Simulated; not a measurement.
# CaC2 (C2/m): the host for defect calculations, part 2 of 2

Aim: the runs on the perfect crystal CaC2 (C2/m) that a defect calculation needs first.

Plane-wave PAW DFT, PBEsol; single point of the host's primitive cell on a dense mesh (the session's first sound run).

So far: The starting structure; Primitive cell on a dense mesh; Self-consistent run; Defect free supercell relaxed from its symmetric sites.

## 5. Defect free supercell relaxed from displaced atoms

This step: plane-wave PAW DFT, PBEsol; relaxation of the defect-free supercell from random displacements, a test of the host's stability.

Input file pristine.rattled/input.yaml:

```yaml
crystal:
  lattice:
    - [-9.2057208918, 3.7776557817, 7.0250657923]
    - [4.9358959638, -3.7776557817, 7.0311903284]
    - [9.2057208918, 3.7776557817, -7.0250657923]
  atoms:
    - { symbol: Ca, position: [0.1266910306, 0.0263348048, 0.3996437742] }
    - { symbol: Ca, position: [0.1266910306, 0.5263348048, 0.8996437742] }
    - { symbol: Ca, position: [0.3766910306, 0.2763348048, 0.8996437742] }
    - { symbol: Ca, position: [0.3766910306, 0.7763348048, 0.3996437742] }
    - { symbol: Ca, position: [0.6266910306, 0.0263348048, 0.8996437742] }
    - { symbol: Ca, position: [0.6266910306, 0.5263348048, 0.3996437742] }
    - { symbol: Ca, position: [0.8766910306, 0.2763348048, 0.3996437742] }
    - { symbol: Ca, position: [0.8766910306, 0.7763348048, 0.8996437742] }
    - { symbol: Ca, position: [0.1233089694, 0.2236651952, 0.1003562258] }
    - { symbol: Ca, position: [0.1233089694, 0.7236651952, 0.6003562258] }
    - { symbol: Ca, position: [0.3733089694, 0.4736651952, 0.6003562258] }
    - { symbol: Ca, position: [0.3733089694, 0.9736651952, 0.1003562258] }
    - { symbol: Ca, position: [0.6233089694, 0.2236651952, 0.6003562258] }
    - { symbol: Ca, position: [0.6233089694, 0.7236651952, 0.1003562258] }
    - { symbol: Ca, position: [0.8733089694, 0.4736651952, 0.1003562258] }
    - { symbol: Ca, position: [0.8733089694, 0.9736651952, 0.6003562258] }
    - { symbol: C, position: [0.0326918865, 0.0728193956, 0.540127509] }
    - { symbol: C, position: [0.0326918865, 0.5728193956, 0.040127509] }
    - { symbol: C, position: [0.2826918865, 0.3228193956, 0.040127509] }
    - { symbol: C, position: [0.2826918865, 0.8228193956, 0.540127509] }
    - { symbol: C, position: [0.5326918865, 0.0728193956, 0.040127509] }
    - { symbol: C, position: [0.5326918865, 0.5728193956, 0.540127509] }
    - { symbol: C, position: [0.7826918865, 0.3228193956, 0.540127509] }
    - { symbol: C, position: [0.7826918865, 0.8228193956, 0.040127509] }
    - { symbol: C, position: [0.2173081135, 0.1771806044, 0.959872491] }
    - { symbol: C, position: [0.2173081135, 0.6771806044, 0.459872491] }
    - { symbol: C, position: [0.4673081135, 0.4271806044, 0.459872491] }
    - { symbol: C, position: [0.4673081135, 0.9271806044, 0.959872491] }
    - { symbol: C, position: [0.7173081135, 0.1771806044, 0.459872491] }
    - { symbol: C, position: [0.7173081135, 0.6771806044, 0.959872491] }
    - { symbol: C, position: [0.9673081135, 0.4271806044, 0.959872491] }
    - { symbol: C, position: [0.9673081135, 0.9271806044, 0.459872491] }
    - { symbol: C, position: [0.029491356, 0.2549288664, 0.2254375104] }
    - { symbol: C, position: [0.029491356, 0.7549288664, 0.7254375104] }
    - { symbol: C, position: [0.279491356, 0.0049288664, 0.2254375104] }
    - { symbol: C, position: [0.279491356, 0.5049288664, 0.7254375104] }
    - { symbol: C, position: [0.529491356, 0.2549288664, 0.7254375104] }
    - { symbol: C, position: [0.529491356, 0.7549288664, 0.2254375104] }
    - { symbol: C, position: [0.779491356, 0.0049288664, 0.7254375104] }
    - { symbol: C, position: [0.779491356, 0.5049288664, 0.2254375104] }
    - { symbol: C, position: [0.220508644, 0.4950711336, 0.7745624896] }
    - { symbol: C, position: [0.220508644, 0.9950711336, 0.2745624896] }
    - { symbol: C, position: [0.470508644, 0.2450711336, 0.7745624896] }
    - { symbol: C, position: [0.470508644, 0.7450711336, 0.2745624896] }
    - { symbol: C, position: [0.720508644, 0.4950711336, 0.2745624896] }
    - { symbol: C, position: [0.720508644, 0.9950711336, 0.7745624896] }
    - { symbol: C, position: [0.970508644, 0.2450711336, 0.2745624896] }
    - { symbol: C, position: [0.970508644, 0.7450711336, 0.7745624896] }
basis:
  ecutwfc: 340
  xc_grid: 2
hamiltonian:
  xc: pbesol
kpoints:
  mp_grid: { grid: [1, 1, 1] }
scf:
  occupations: { method: fermi_dirac, width: 0.01 }
  max_iter: 80
output:
  forces: true
relax:
  f_tol: 0.01
  max_steps: 120
  random_displacement: { amplitude: 0.08, seed: 57 }
checkpoint:
  write: "../pristine.rattled.run"
  compress: false
  write_wavefunctions: false
  write_every: 100000
```

On the command line:

```console
$ dft run input.yaml --threads 4 --pin off --max-ram 7536MiB --backend cpu --events-out ev --progress --plain --runs-dir out
```

Numbers of over 12 decimals in the logs are rounded to 6 here.

What it wrote:

```text
[...]
Crystal: 48 atoms, lattice volume = 751.014 Å³
Basis set: ecut = 340 eV, 10685 PW (Γ), exchange–correlation on 150×120×150 points (8 copies of the dense FFT grid, shifted against one another)
Bands: 192, of which v1, the nominal top of the filled ones, is band 144 counted from 1 (143 counted from 0)
Symmetry: 1 space group operations
k-points: 1
[...]
SCF iter   1: F=—  HF=-36583.485848 eV  |F-HF|=—  |Δ(HF+E_count)|=         —  Δρ=7.58e-3  dr2=4.15e-1  ethr=1.77e-3  ⟨swp⟩=6.0  Hψ=758  notcnv=0  defer=22
[...]
SCF iter   6: F=-36583.391266 eV  HF=-36583.391265 eV  |F-HF|=1.15e-7  |Δ(HF+E_count)|=   3.66e-6  Δρ=9.17e-6  dr2=7.48e-7  ethr=8.68e-10  ⟨swp⟩=4.0  Hψ=548  notcnv=0
SCF 1 converged in 6 iterations: F = -36583.391266 eV  dr2 = 7.48e-7
[...]
relax step   1: F+E_penalty+E_count = -36583.39126560 eV  Δ(F+E_penalty+E_count) = +0.000e0 eV  max|allowed force component| = 9.571e0 eV/Å  Δτ_max = 0.0000 Å  (6 SCF iters, dr2 threshold 2.50e-6 eV, accepted)
[...]
relax step   2: F+E_penalty+E_count = -36587.97469010 eV  Δ(F+E_penalty+E_count) = -4.583e0 eV  max|allowed force component| = 1.763e0 eV/Å  Δτ_max = 0.1921 Å  (6 SCF iters, dr2 threshold 1.00e-4 eV, accepted)
relax step   3: F+E_penalty+E_count = -36588.64978541 eV  Δ(F+E_penalty+E_count) = -6.751e-1 eV  max|allowed force component| = 2.330e-2 eV/Å  Δτ_max = 0.1082 Å  (6 SCF iters, dr2 threshold 1.00e-4 eV, accepted)
relax step   4: F+E_penalty+E_count = -36588.64981206 eV  Δ(F+E_penalty+E_count) = -2.664e-5 eV  max|allowed force component| = 2.337e-2 eV/Å  Δτ_max = 0.0000 Å  (5 SCF iters, accepted)
SCF iter   1: F=—  HF=-36588.650726 eV  |F-HF|=—  |Δ(HF+E_count)|=         —  Δρ=9.28e-4  dr2=3.32e-3  ethr=1.07e-5  ⟨swp⟩=4.0  Hψ=359  notcnv=0  defer=43
[...]
SCF iter   7: F=-36588.650469 eV  HF=-36588.650469 eV  |F-HF|=5.75e-10  |Δ(HF+E_count)|=   1.78e-8  Δρ=1.68e-6  dr2=2.03e-8  ethr=3.47e-11  ⟨swp⟩=4.0  Hψ=517  notcnv=0
SCF 5 converged in 7 iterations: F = -36588.650469 eV  dr2 = 2.03e-8
relax step   5: F+E_penalty+E_count = -36588.65046926 eV  Δ(F+E_penalty+E_count) = -6.572e-4 eV  max|allowed force component| = 1.689e-3 eV/Å  Δτ_max = 0.0082 Å  (7 SCF iters, accepted)
SCF converged after 7 iterations
Free energy (F): -36588.650469 eV
[...]
Internal energy: -36588.650469 eV  (E = F + TS)
E sigma→0 (E₀):  -36588.650469 eV
Fermi energy:    5.938946 eV
[...]
--- Forces (eV/Å), atoms counted from 1 ---
  atom   1  Ca     0.00064552    -0.00048688    -0.00071964
  atom   2  Ca    -0.00024288     0.00024010    -0.00055732
  atom   3  Ca     0.00001558     0.00015264    -0.00129234
  atom   4  Ca    -0.00033275    -0.00054531    -0.00060089
  atom   5  Ca     0.00030438     0.00132585    -0.00016724
  atom   6  Ca    -0.00039310     0.00011279    -0.00129014
  atom   7  Ca     0.00002599     0.00038823    -0.00168834
  atom   8  Ca     0.00017315    -0.00066697    -0.00059550
  atom   9  Ca    -0.00063124    -0.00039373     0.00047622
  atom  10  Ca     0.00029806     0.00066336     0.00038871
  atom  11  Ca    -0.00014995    -0.00019365     0.00044542
  atom  12  Ca    -0.00037486     0.00001740     0.00055229
  atom  13  Ca    -0.00047213     0.00000878     0.00104489
  atom  14  Ca    -0.00028024     0.00027737     0.00061194
  atom  15  Ca    -0.00016704    -0.00009587     0.00071215
  atom  16  Ca    -0.00006309     0.00003787     0.00058828
  atom  17  C     -0.00020294     0.00055478    -0.00073791
  atom  18  C     -0.00049351     0.00056498     0.00024797
  atom  19  C     -0.00028784     0.00022635    -0.00064868
  atom  20  C     -0.00003269    -0.00024529     0.00105932
  atom  21  C     -0.00040015    -0.00013322    -0.00029493
  atom  22  C      0.00086912    -0.00048665     0.00011229
  atom  23  C     -0.00002361     0.00035168    -0.00014344
  atom  24  C      0.00109203     0.00024351    -0.00093417
  atom  25  C      0.00073685    -0.00019567    -0.00033762
  atom  26  C     -0.00039184    -0.00018881    -0.00023448
  atom  27  C      0.00079393    -0.00034054    -0.00087690
  atom  28  C      0.00034806    -0.00040678     0.00020529
  atom  29  C     -0.00003622    -0.00046126     0.00048385
  atom  30  C     -0.00003514     0.00044203     0.00015922
  atom  31  C      0.00040581    -0.00075950     0.00062798
  atom  32  C     -0.00070935     0.00042732     0.00007903
  atom  33  C      0.00046912     0.00003934     0.00095610
  atom  34  C      0.00037739     0.00014588    -0.00056820
  atom  35  C      0.00084132     0.00025329    -0.00033906
  atom  36  C      0.00088923    -0.00035920     0.00013055
  atom  37  C     -0.00084058     0.00098819    -0.00006468
  atom  38  C      0.00007264    -0.00065380     0.00036021
  atom  39  C     -0.00062245     0.00061594     0.00013564
  atom  40  C     -0.00038067     0.00006279     0.00029864
  atom  41  C     -0.00055556    -0.00068923     0.00041435
  atom  42  C     -0.00061632    -0.00080158     0.00109682
  atom  43  C     -0.00100105     0.00007478    -0.00002925
  atom  44  C      0.00032326     0.00043646    -0.00041364
  atom  45  C     -0.00086223     0.00066623     0.00029750
  atom  46  C      0.00136261    -0.00016123     0.00081030
  atom  47  C      0.00070559    -0.00094623    -0.00024853
  atom  48  C     -0.00017575    -0.00010046     0.00053663
  max |Σ_I F_I| component: 4.87e-5 eV/Å
--- Relaxed structure (5 steps of the walk, 5 accepted, 0 SCFs on fresh bases) ---
  F+E_penalty+E_count = -36588.65046926 eV   max|allowed force component| = 1.689e-3 eV/Å
  atoms:
    - { symbol: Ca, position: [0.128030, 0.028473, 0.401031] }
    - { symbol: Ca, position: [0.128014, 0.528546, 0.901064] }
    - { symbol: Ca, position: [0.378035, 0.278577, 0.901055] }
    - { symbol: Ca, position: [0.378020, 0.778440, 0.401068] }
    - { symbol: Ca, position: [0.627978, 0.028465, 0.900985] }
    - { symbol: Ca, position: [0.628038, 0.528579, 0.401076] }
    - { symbol: Ca, position: [0.878056, 0.278608, 0.401050] }
    - { symbol: Ca, position: [0.878058, 0.778468, 0.901083] }
    - { symbol: Ca, position: [0.124036, 0.224120, 0.100742] }
    - { symbol: Ca, position: [0.123986, 0.724232, 0.600736] }
    - { symbol: Ca, position: [0.373985, 0.474133, 0.600727] }
    - { symbol: Ca, position: [0.374039, 0.974221, 0.100764] }
    - { symbol: Ca, position: [0.624001, 0.224118, 0.600746] }
    - { symbol: Ca, position: [0.623993, 0.724223, 0.100741] }
    - { symbol: Ca, position: [0.873969, 0.474123, 0.100741] }
    - { symbol: Ca, position: [0.874036, 0.974224, 0.600753] }
    - { symbol: C, position: [0.033840, 0.074352, 0.540955] }
    - { symbol: C, position: [0.033797, 0.574189, 0.040971] }
    - { symbol: C, position: [0.283858, 0.324316, 0.040980] }
    - { symbol: C, position: [0.283801, 0.824207, 0.540980] }
    - { symbol: C, position: [0.533880, 0.074322, 0.041005] }
    - { symbol: C, position: [0.533882, 0.574205, 0.541001] }
    - { symbol: C, position: [0.783844, 0.324306, 0.540968] }
    - { symbol: C, position: [0.783840, 0.824232, 0.040938] }
    - { symbol: C, position: [0.218239, 0.178471, 0.960827] }
    - { symbol: C, position: [0.218158, 0.678365, 0.460800] }
    - { symbol: C, position: [0.468210, 0.428361, 0.460807] }
    - { symbol: C, position: [0.468214, 0.928474, 0.960827] }
    - { symbol: C, position: [0.718217, 0.178456, 0.460849] }
    - { symbol: C, position: [0.718149, 0.678379, 0.960780] }
    - { symbol: C, position: [0.968191, 0.428343, 0.960844] }
    - { symbol: C, position: [0.968177, 0.928502, 0.460797] }
    - { symbol: C, position: [0.030289, 0.255675, 0.226007] }
    - { symbol: C, position: [0.030328, 0.755895, 0.726089] }
    - { symbol: C, position: [0.280297, 0.005778, 0.226046] }
    - { symbol: C, position: [0.280299, 0.505808, 0.726063] }
    - { symbol: C, position: [0.530249, 0.255771, 0.726024] }
    - { symbol: C, position: [0.530347, 0.755870, 0.226119] }
    - { symbol: C, position: [0.780330, 0.005794, 0.726078] }
    - { symbol: C, position: [0.780298, 0.505842, 0.226086] }
    - { symbol: C, position: [0.221764, 0.496973, 0.775783] }
    - { symbol: C, position: [0.221775, 0.996772, 0.275766] }
    - { symbol: C, position: [0.471719, 0.246899, 0.775745] }
    - { symbol: C, position: [0.471695, 0.746889, 0.275709] }
    - { symbol: C, position: [0.721699, 0.496976, 0.275738] }
    - { symbol: C, position: [0.721650, 0.996737, 0.775634] }
    - { symbol: C, position: [0.971740, 0.246869, 0.275713] }
    - { symbol: C, position: [0.971747, 0.746873, 0.775749] }
```

Run time: 5.7 s. Hardware: 4 threads of Intel Xeon 6975P-C (Granite Rapids), shared host; peak memory 0.78 GiB; 19 s of CPU time.

Relaxation path:

| step | energy less that of the first step (eV) | largest force component (eV/Å) |
| --- | --- | --- |
| 1 | 0.0000 | 9.5714 |
| 2 | -4.5834 | 1.7628 |
| 3 | -5.2585 | 0.0233 |
| 4 | -5.2585 | 0.0234 |
| 5 | -5.2592 | 0.0017 |

The relaxation ends 110 meV an atom lower than the displaced start, with a largest force component of 0.0017 eV/Å.

## 6. Outcome

```
supercell relaxed in its symmetry less the displaced and relaxed one : 0.000 eV
energy an atom at the zone centre alone less that on the dense mesh  : 0.009 eV
```

Step 5: The energy fell by 5.259 eV from the randomly displaced start; against the sites as typed, Ca7 ends farthest off, by 0.01 Å, once the mean shift is taken out. The displaced cell ends within 0.01 eV of the symmetric one relaxed in its symmetry, so no lower structure shows in this supercell. All at zero temperature.

[Logs are printed without paths, hosts, clocks, repeated set-up lines and the standing remarks that a program may print on its own settings, such as how far it seeks lower states.]

[Hosts, paths, dates, database ids (printed as entryN), source tags and the programs' standing remarks are cut or masked in the printed files.]

[Runs of the host that timed out are not shown.]

[For some hosts the program warned that the k-mesh of the response run may be too coarse for force constants and the static dielectric constant; such warnings are not always shown.]
